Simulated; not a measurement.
# Pulling apart: apex to apex contact, between Ag (111) faces with pyramids, part 2 of 6

When does the contact break, and what does it conduct before?

The experiment to be reproduced. At 4.2 K the conductance histogram of silver contacts is dominated by one sharp peak at 1 G0 (Thijssen et al., Phys. Rev. Lett. (2006), arXiv:cond-mat/0509376).

DFT PBE, plane waves, PAW; relaxation of a junction, electrodes held but for their tips (the session's first sound run).

So far. Step 2 (Relaxing the junction, displacement -1 Å): The largest force component on a free atom ends at 0.039 eV/Å, under the limit of 0.06. 

**3. Transmission between the leads, displacement -1 Å**

This step: DFT PBE, plane waves, PAW; transmission of a junction between electrodes.

The cell is now read as a scatterer between two semi-infinite leads, named by two sites one period apart. The scattering states in its self-consistent potential are matched to the leads' states at each energy. A mesh across the current samples the surface zone of the faces.

File input.yaml:

```yaml
crystal:
  lattice:
    - [8.8034794258, 0.0, 0.0]
    - [4.4017397129, 7.6240368244, 0.0]
    - [0.0, 0.0, 22.8696358756]
  atoms:
    - { symbol: Ag, position: [0.722222222, 0.722222222, -1.0e-10] }
    - { symbol: Ag, position: [0.722222222, 0.055555556, -1.0e-10] }
    - { symbol: Ag, position: [0.722222222, 0.388888889, -1.0e-10] }
    - { symbol: Ag, position: [0.055555556, 0.722222222, -1.0e-10] }
    - { symbol: Ag, position: [0.0555555557, 0.0555555557, -1.0e-10] }
    - { symbol: Ag, position: [0.0555555557, 0.3888888887, -1.0e-10] }
    - { symbol: Ag, position: [0.388888889, 0.722222222, -1.0e-10] }
    - { symbol: Ag, position: [0.3888888887, 0.0555555557, -1.0e-10] }
    - { symbol: Ag, position: [0.388888889, 0.388888889, -1.0e-10] }
    - { symbol: Ag, position: [0.8333333333, 0.8333333333, 0.1047678949] }
    - { symbol: Ag, position: [0.833333333, 0.166666667, 0.1047678949] }
    - { symbol: Ag, position: [0.833333333, 0.5, 0.1047678949] }
    - { symbol: Ag, position: [0.166666667, 0.833333333, 0.1047678949] }
    - { symbol: Ag, position: [0.1666666667, 0.1666666667, 0.1047678949] }
    - { symbol: Ag, position: [0.166666667, 0.5, 0.1047678949] }
    - { symbol: Ag, position: [0.5, 0.833333333, 0.1047678949] }
    - { symbol: Ag, position: [0.5, 0.166666667, 0.1047678949] }
    - { symbol: Ag, position: [0.5, 0.5, 0.1047678949] }
    - { symbol: Ag, position: [0.9444444443, 0.9444444443, 0.2095357904] }
    - { symbol: Ag, position: [0.944444444, 0.277777778, 0.2095357904] }
    - { symbol: Ag, position: [0.9444444443, 0.6111111113, 0.2095357904] }
    - { symbol: Ag, position: [0.277777778, 0.944444444, 0.2095357904] }
    - { symbol: Ag, position: [0.277777778, 0.277777778, 0.2095357904] }
    - { symbol: Ag, position: [0.277777778, 0.611111111, 0.2095357904] }
    - { symbol: Ag, position: [0.6111111113, 0.9444444443, 0.2095357904] }
    - { symbol: Ag, position: [0.611111111, 0.277777778, 0.2095357904] }
    - { symbol: Ag, position: [0.611111111, 0.611111111, 0.2095357904] }
    - { symbol: Ag, position: [0.3848626438, 0.3848626438, 0.3049892598] }
    - { symbol: Ag, position: [0.7302747123, 0.3848626438, 0.3049892598] }
    - { symbol: Ag, position: [0.3848626438, 0.7302747123, 0.3049892598] }
    - { symbol: Ag, position: [0.5, 0.5, 0.3925755791] }
    - { symbol: Ag, position: [0.5, 0.5, 0.5026565256] }
    - { symbol: Ag, position: [0.6151373562, 0.6151373562, 0.5902428449] }
    - { symbol: Ag, position: [0.2697252877, 0.6151373562, 0.5902428449] }
    - { symbol: Ag, position: [0.6151373562, 0.2697252877, 0.5902428449] }
    - { symbol: Ag, position: [0.388888889, 0.388888889, 0.6856963144] }
    - { symbol: Ag, position: [0.388888889, 0.722222222, 0.6856963144] }
    - { symbol: Ag, position: [0.3888888887, 0.0555555557, 0.6856963144] }
    - { symbol: Ag, position: [0.722222222, 0.388888889, 0.6856963144] }
    - { symbol: Ag, position: [0.722222222, 0.722222222, 0.6856963144] }
    - { symbol: Ag, position: [0.722222222, 0.055555556, 0.6856963144] }
    - { symbol: Ag, position: [0.0555555557, 0.3888888887, 0.6856963144] }
    - { symbol: Ag, position: [0.055555556, 0.722222222, 0.6856963144] }
    - { symbol: Ag, position: [0.0555555557, 0.0555555557, 0.6856963144] }
    - { symbol: Ag, position: [0.5, 0.5, 0.7904642099] }
    - { symbol: Ag, position: [0.5, 0.833333333, 0.7904642099] }
    - { symbol: Ag, position: [0.5, 0.166666667, 0.7904642099] }
    - { symbol: Ag, position: [0.833333333, 0.5, 0.7904642099] }
    - { symbol: Ag, position: [0.8333333333, 0.8333333333, 0.7904642099] }
    - { symbol: Ag, position: [0.833333333, 0.166666667, 0.7904642099] }
    - { symbol: Ag, position: [0.166666667, 0.5, 0.7904642099] }
    - { symbol: Ag, position: [0.166666667, 0.833333333, 0.7904642099] }
    - { symbol: Ag, position: [0.1666666667, 0.1666666667, 0.7904642099] }
    - { symbol: Ag, position: [0.611111111, 0.611111111, 0.8952321049] }
    - { symbol: Ag, position: [0.6111111113, 0.9444444443, 0.8952321049] }
    - { symbol: Ag, position: [0.611111111, 0.277777778, 0.8952321049] }
    - { symbol: Ag, position: [0.9444444443, 0.6111111113, 0.8952321049] }
    - { symbol: Ag, position: [0.9444444443, 0.9444444443, 0.8952321049] }
    - { symbol: Ag, position: [0.944444444, 0.277777778, 0.8952321049] }
    - { symbol: Ag, position: [0.277777778, 0.611111111, 0.8952321049] }
    - { symbol: Ag, position: [0.277777778, 0.944444444, 0.8952321049] }
    - { symbol: Ag, position: [0.277777778, 0.277777778, 0.8952321049] }
kpoints:
  mp_grid: { grid: [4, 4, 1] }
scf:
  occupations: { method: fermi_dirac, width: 0.1 }
hamiltonian:
  xc: pbe
output:
  transmission:
    leads: [[53, 0]]
    e_range: [-0.28, 0.28]
    de: 0.035
    kmesh: [4, 4]
  write_potential: true
  write_density: true
  volumetric_format: npy
```

Run with:

```bash
> dft run input.yaml --threads 8 --pin off --max-ram 20480MiB --backend cpu --events-out ev --progress --plain --runs-dir out
```

Numbers of over 12 decimals in the logs are rounded to 6 here.

What it wrote:

```text
[...]
Crystal: 62 atoms, lattice volume = 1534.965 Å³
Basis set: ecut = 420 eV, 29999 PW (Γ)
Bands: 707, of which v1, the nominal top of the filled ones, is band 589 counted from 1 (588 counted from 0)
Symmetry: 12 space group operations
[...]
k-points: 4 of 16
[...]
SCF iter   1: F=—  HF=-470604.602619 eV  |F-HF|=—  |Δ(HF+E_count)|=         —  Δρ=1.33e-3  dr2=4.83e-2  ethr=1.77e-3  ⟨swp⟩=5.0  Hψ=9106  notcnv=0  defer=337
[...]
SCF iter   8: F=-470604.594008 eV  HF=-470604.594008 eV  |F-HF|=5.82e-9  |Δ(HF+E_count)|=   2.36e-7  Δρ=1.35e-6  dr2=3.21e-8  ethr=8.49e-12  ⟨swp⟩=12.8  Hψ=12832  notcnv=0
SCF 1 converged in 8 iterations: F = -470604.594008 eV  dr2 = 3.21e-8
[...]
transmission: 19 of 116 steps passed
transmission: 29 of 116 steps passed
[...]
transmission: 116 of 116 steps passed
WARN: The input density's exchange-correlation potential varies sharply where the density is thin. Do not read a vacuum level from v_tot or v_xc, or from such a field of the output density. On a cell that repeats whose density bears no net charge and no dipole along the vacuum's axis use v_es (v_loc + v_h of the components); under efield.dipole_correction with no amplitude use v_es + v_field, which holds any external [...]
SCF converged after 8 iterations
Free energy (F): -470604.594008 eV
[...]
Internal energy: -470603.888222 eV  (E = F + TS)
E sigma→0 (E₀):  -470604.241115 eV
Entropy (-TS):   -0.705786 eV (-11.384 meV/atom)
Fermi energy:    10.590653 eV
[...]
--- Band table (eV) ---
  k-point 0: bands = [... 585 lower, 9.7086, 9.7086, 9.8885, 9.8978, 10.1240, 10.3954, 10.6033, 10.6033, ... 114 higher]
  k-point 1: bands = [... 585 lower, 9.9070, 10.0722, 10.2425, 10.3154, 10.4977, 10.5936, 10.6491, 10.8428, ... 114 higher]
  k-point 2: bands = [... 585 lower, 10.4945, 10.5019, 10.5499, 10.5549, 10.6111, 10.7854, 10.9783, 11.0484, ... 114 higher]
  k-point 3: bands = [... 585 lower, 10.3681, 10.5376, 10.5862, 10.6748, 10.7266, 10.8145, 11.0131, 11.1104, ... 114 higher]
--- Transmission ---
  basis      : 583 plane waves across, 29 finite elements along
  points     : 4, standing for a mesh of 4 x 4
  filling    : by the input's occupations and mesh, since the crystals that have channels conduct as metals do. If one of these is a semiconductor, that mesh has misplaced its level
  energies   : 17 from -0.280000 to 0.280000 eV about the Fermi level, 0.035000 eV apart; the leads are filled to 0.000000 eV, and channels, transmission and decay are at 0.000000 eV
  crystal 0  : Ag9, at the sites [53, 0], period 2.3960 Å, over 14.38 Å; its Hamiltonian steps by up to 23.6 meV
    offset         : up to 0.0000 Å between an atom of the period and one for which it stands
    filled         : 9.4 meV over the level at which it is neutral
    channels       : 7.687500e0 a spin
    conductance    : 8.8463e14 S/m² at 300 K; may be off by some 0.3 % by where its bands' edges are placed, 11.7 % from the k-mesh, 0.0 % from the distance to neutral
  junction   : crystal 0 to crystal 0, -0.50 to 19.97 Å
    transmission   : 1.025856e0 a spin
    conductance    : 1.1777e14 S/m² at 300 K (1.1392e14 on every other point, 1.1754e14 on every other energy)
    error estimate : 0.2 % from the energy spacing and 10.6 % from band edges of the leads and from resonances (wavevectors taken as independent; lower de), 6.3 % from the k-mesh, 2.8 % from the steps of its leads' Hamiltonians or their offsets (lay more layers), 0.3 % from the distance to neutral
    resistance     : 7.3616e-3 Ω µm² beyond half of each lead's own
```

Run time: 15 min. Hardware: 8 threads of AMD EPYC 7R43, shared host; peak memory 14 GiB; 1.6 h of CPU time.

This step gave:

* energy at zero smearing: -470604.2411 eV
* transmission at the energy nearest the Fermi level, one spin: 1.026
* step of the lead's Hamiltonian: 23.6 meV
* conductance of the junction: 1.020 G₀
* conductance of the bulk lead, a 3×3 cell, mean over the mesh: 7.663 G₀
* channels of the bulk lead, one spin, mean over the mesh: 7.688

The transmission, one spin by energy, zero at the Fermi level:

| energy (eV) | transmission, one spin |
| --- | --- |
| -0.280 | 0.972 |
| -0.245 | 0.958 |
| -0.210 | 0.962 |
| -0.175 | 0.967 |
| -0.140 | 0.972 |
| -0.105 | 0.979 |
| -0.070 | 0.989 |
| -0.035 | 1.01 |
| 0.000 | 1.03 |
| 0.035 | 1.04 |
| 0.070 | 1.04 |
| 0.105 | 1.03 |
| 0.140 | 1.01 |
| 0.175 | 0.924 |
| 0.210 | 0.959 |
| 0.245 | 0.881 |
| 0.280 | 0.835 |

Open channels of the lead, one spin against energy, zero at the Fermi level:

| energy (eV) | open channels of the lead, one spin |
| --- | --- |
| -0.280 | 7.56 |
| -0.245 | 7.69 |
| -0.210 | 7.69 |
| -0.175 | 7.69 |
| -0.140 | 7.69 |
| -0.105 | 7.69 |
| -0.070 | 7.69 |
| -0.035 | 7.69 |
| 0.000 | 7.69 |
| 0.035 | 7.69 |
| 0.070 | 7.69 |
| 0.105 | 7.69 |
| 0.140 | 7.69 |
| 0.175 | 7.31 |
| 0.210 | 7.69 |
| 0.245 | 7.69 |
| 0.280 | 7.31 |

The planar mean of the electrostatic potential energy, less the Fermi level oscillates, so the rows of the table below give means over windows of 2.43 Å about each position, cut where the curve ends. Its maxima inside the range that stand out by 2 % of the span (Å: eV): 1.1: 1.06, 3.6: 1.07, 6.0: 1.59, 8.1: 2.96, 10.3: 4.01, 12.3: 2.96, 14.4: 1.61, 16.9: 1.08, 19.3: 1.10, 21.7: 1.05. Its minima: 2.4: -12.0, 4.9: -11.9, 7.0: -1.13, 8.9: 2.43, 11.6: 2.42, 13.4: -1.11, 15.7: -12.0, 18.0: -12.0, 20.4: -12.0.

The planar mean of the electrostatic potential energy, less the Fermi level by z; means over each step:

| z (Å) | planar mean of the electrostatic potential energy, less the Fermi level (eV) |
| --- | --- |
| 1.22 | -5.62 |
| 3.65 | -5.62 |
| 6.08 | -2.37 |
| 8.51 | 2.31 |
| 10.94 | 3.19 |
| 13.37 | 0.771 |
| 15.80 | -5.39 |
| 18.23 | -5.46 |
| 20.66 | -5.44 |

By hand: the program gives 1.1777 × 10^14 S/m² over the cell's cross-section of 67.12 Å² = 6.712 × 10^-19 m², so one cell conducts 7.904 × 10^-5 S. Divided by G0 = 2e²/h = 7.748 × 10^-5 S this is 1.02 G0, a resistance of 12.7 kΩ.

The conductance is 1.02 G₀. The lead's Hamiltonian steps by 23.6 meV, which the program lets pass, though it counts in the error estimate. The largest term of the program's error estimate is 11 %, from band edges of the leads and from resonances.

**4. Relaxing the junction, displacement -0.7 Å**

This step: DFT PBE, plane waves, PAW; relaxation of a junction, electrodes held but for their tips.

The electrodes are moved to a displacement of -0.7 Å, starting from the last relaxed geometry, with the added length put in thirds behind each tip atom and into one gap between the tips; the free atoms then relax.

The cell differs from the one that the last finished run ended in (c 22.870 → 23.170 Å).

File input.yaml:

```yaml
crystal:
  lattice:
    - [8.8034794258, 0.0, 0.0]
    - [4.4017397129, 7.6240368244, 0.0]
    - [0.0, 0.0, 23.1696358756]
  atoms:
    - { symbol: Ag, position: [0.722222222, 0.722222222, 0.0] }
    - { symbol: Ag, position: [0.722222222, 0.055555556, 0.0] }
    - { symbol: Ag, position: [0.722222222, 0.388888889, 0.0] }
    - { symbol: Ag, position: [0.055555556, 0.722222222, 0.0] }
    - { symbol: Ag, position: [0.055555556, 0.055555556, 0.0] }
    - { symbol: Ag, position: [0.055555556, 0.388888889, 0.0] }
    - { symbol: Ag, position: [0.388888889, 0.722222222, 0.0] }
    - { symbol: Ag, position: [0.388888889, 0.055555556, 0.0] }
    - { symbol: Ag, position: [0.388888889, 0.388888889, 0.0] }
    - { symbol: Ag, position: [0.833333333, 0.833333333, 0.103411362] }
    - { symbol: Ag, position: [0.833333333, 0.166666667, 0.103411362] }
    - { symbol: Ag, position: [0.833333333, 0.5, 0.103411362] }
    - { symbol: Ag, position: [0.166666667, 0.833333333, 0.103411362] }
    - { symbol: Ag, position: [0.166666667, 0.166666667, 0.103411362] }
    - { symbol: Ag, position: [0.166666667, 0.5, 0.103411362] }
    - { symbol: Ag, position: [0.5, 0.833333333, 0.103411362] }
    - { symbol: Ag, position: [0.5, 0.166666667, 0.103411362] }
    - { symbol: Ag, position: [0.5, 0.5, 0.103411362] }
    - { symbol: Ag, position: [0.944444444, 0.944444444, 0.206822725] }
    - { symbol: Ag, position: [0.944444444, 0.277777778, 0.206822725] }
    - { symbol: Ag, position: [0.944444444, 0.611111111, 0.206822725] }
    - { symbol: Ag, position: [0.277777778, 0.944444444, 0.206822725] }
    - { symbol: Ag, position: [0.277777778, 0.277777778, 0.206822725] }
    - { symbol: Ag, position: [0.277777778, 0.611111111, 0.206822725] }
    - { symbol: Ag, position: [0.611111111, 0.944444444, 0.206822725] }
    - { symbol: Ag, position: [0.611111111, 0.277777778, 0.206822725] }
    - { symbol: Ag, position: [0.611111111, 0.611111111, 0.206822725] }
    - { symbol: Ag, position: [0.384862644, 0.384862644, 0.301040265] }
    - { symbol: Ag, position: [0.730274712, 0.384862644, 0.301040265] }
    - { symbol: Ag, position: [0.384862644, 0.730274712, 0.301040265] }
    - { symbol: Ag, position: [0.5, 0.5, 0.391808512] }
    - { symbol: Ag, position: [0.5, 0.5, 0.504780126] }
    - { symbol: Ag, position: [0.615137356, 0.615137356, 0.595548373] }
    - { symbol: Ag, position: [0.269725288, 0.615137356, 0.595548373] }
    - { symbol: Ag, position: [0.615137356, 0.269725288, 0.595548373] }
    - { symbol: Ag, position: [0.388888889, 0.388888889, 0.689765912] }
    - { symbol: Ag, position: [0.388888889, 0.722222222, 0.689765912] }
    - { symbol: Ag, position: [0.388888889, 0.055555556, 0.689765912] }
    - { symbol: Ag, position: [0.722222222, 0.388888889, 0.689765912] }
    - { symbol: Ag, position: [0.722222222, 0.722222222, 0.689765912] }
    - { symbol: Ag, position: [0.722222222, 0.055555556, 0.689765912] }
    - { symbol: Ag, position: [0.055555556, 0.388888889, 0.689765912] }
    - { symbol: Ag, position: [0.055555556, 0.722222222, 0.689765912] }
    - { symbol: Ag, position: [0.055555556, 0.055555556, 0.689765912] }
    - { symbol: Ag, position: [0.5, 0.5, 0.793177275] }
    - { symbol: Ag, position: [0.5, 0.833333333, 0.793177275] }
    - { symbol: Ag, position: [0.5, 0.166666667, 0.793177275] }
    - { symbol: Ag, position: [0.833333333, 0.5, 0.793177275] }
    - { symbol: Ag, position: [0.833333333, 0.833333333, 0.793177275] }
    - { symbol: Ag, position: [0.833333333, 0.166666667, 0.793177275] }
    - { symbol: Ag, position: [0.166666667, 0.5, 0.793177275] }
    - { symbol: Ag, position: [0.166666667, 0.833333333, 0.793177275] }
    - { symbol: Ag, position: [0.166666667, 0.166666667, 0.793177275] }
    - { symbol: Ag, position: [0.611111111, 0.611111111, 0.896588638] }
    - { symbol: Ag, position: [0.611111111, 0.944444444, 0.896588638] }
    - { symbol: Ag, position: [0.611111111, 0.277777778, 0.896588638] }
    - { symbol: Ag, position: [0.944444444, 0.611111111, 0.896588638] }
    - { symbol: Ag, position: [0.944444444, 0.944444444, 0.896588638] }
    - { symbol: Ag, position: [0.944444444, 0.277777778, 0.896588638] }
    - { symbol: Ag, position: [0.277777778, 0.611111111, 0.896588638] }
    - { symbol: Ag, position: [0.277777778, 0.944444444, 0.896588638] }
    - { symbol: Ag, position: [0.277777778, 0.277777778, 0.896588638] }
kpoints:
  mp_grid: { grid: [2, 2, 1] }
scf:
  occupations: { method: fermi_dirac, width: 0.1 }
hamiltonian:
  xc: pbe
relax:
  constraints:
    - { sites: [0, 1, 2, 3, 4, 5, 6, 7, 8, 9, 10, 11, 12, 13, 14, 15, 16, 17, 18, 19, 20, 21, 22, 23, 24, 25, 26, 35, 36, 37, 38, 39, 40, 41, 42, 43, 44, 45, 46, 47, 48, 49, 50, 51, 52, 53, 54, 55, 56, 57, 58, 59, 60, 61] }
  f_tol: 0.06
  max_steps: 35
basis:
  ecutwfc: "350 eV"
```

What it wrote:

```text
[...]
Crystal: 62 atoms, lattice volume = 1555.101 Å³
Basis set: ecut = 350 eV, 23165 PW (Γ), exchange–correlation on 108×108×288 points (8 copies of the dense FFT grid, shifted against one another)
Bands: 707, of which v1, the nominal top of the filled ones, is band 589 counted from 1 (588 counted from 0)
Symmetry: 12 space group operations
[...]
k-points: 2 of 4
[...]
- { symbol: Ag, position: [0.055556, 0.388889, -2.903225744487956e-10] }
    - { symbol: Ag, position: [0.388888889, 0.722222222, -2.903225744487956e-10] }
    - { symbol: Ag, position: [0.388889, 0.055556, -2.903225744487956e-10] }
[...]
- { symbol: Ag, position: [0.944444, 0.277777778, 0.896589] }
    - { symbol: Ag, position: [0.277778, 0.611111111, 0.896589] }
    - { symbol: Ag, position: [0.277777778, 0.944444444, 0.896589] }
    - { symbol: Ag, position: [0.277778, 0.277777778, 0.896589] }
[key lines of the parts left out:]
SCF converged after 6 iterations
Free energy (F): -470602.912983 eV
Fermi energy:    10.410708 eV
```

Wall time 63 s (8 threads); peak memory 5.9 GiB.

Relaxation path:

| step | energy less that of the first step (eV) | largest force component (eV/Å) |
| --- | --- | --- |
| 1 | 0.0000 | 0.2182 |
| 2 | -0.0350 | 0.1080 |
| 3 | -0.0424 | 0.0046 |

The run keeps the 12 symmetry operations that it works with, so distortions that break them were not tested.

The atoms that moved most (Å):

| atom | dx | dy | dz | length |
| --- | --- | --- | --- | --- |
| Ag33 | -0.034 | -0.020 | -0.029 | 0.049 |
| Ag34 | 0.034 | -0.020 | -0.029 | 0.049 |
| Ag35 | 0.000 | 0.039 | -0.029 | 0.049 |
| Ag30 | 0.000 | -0.039 | 0.029 | 0.049 |
| Ag28 | 0.034 | 0.020 | 0.029 | 0.049 |
| Ag29 | -0.034 | 0.020 | 0.029 | 0.049 |
| Ag32 | 0.000 | 0.000 | -0.021 | 0.021 |
| Ag31 | 0.000 | 0.000 | 0.021 | 0.021 |

By hand: the energy changes by -0.2228 eV over 0.30 Å, a mean force of -0.743 eV/Å × 1.602 = -1.19 nN, on the relaxations' thin mesh.

The largest force component on a free atom ends at 0.005 eV/Å, under the limit of 0.06. 

(Part 2 of 6 ends here.)

[Logs are printed without paths, hosts, clocks, repeated set-up lines and the standing remarks that a program may print on its own settings, such as how far it seeks lower states.]

[Hosts, paths, dates, database ids (printed as entryN), source tags and the programs' standing remarks are cut or masked in the printed files.]
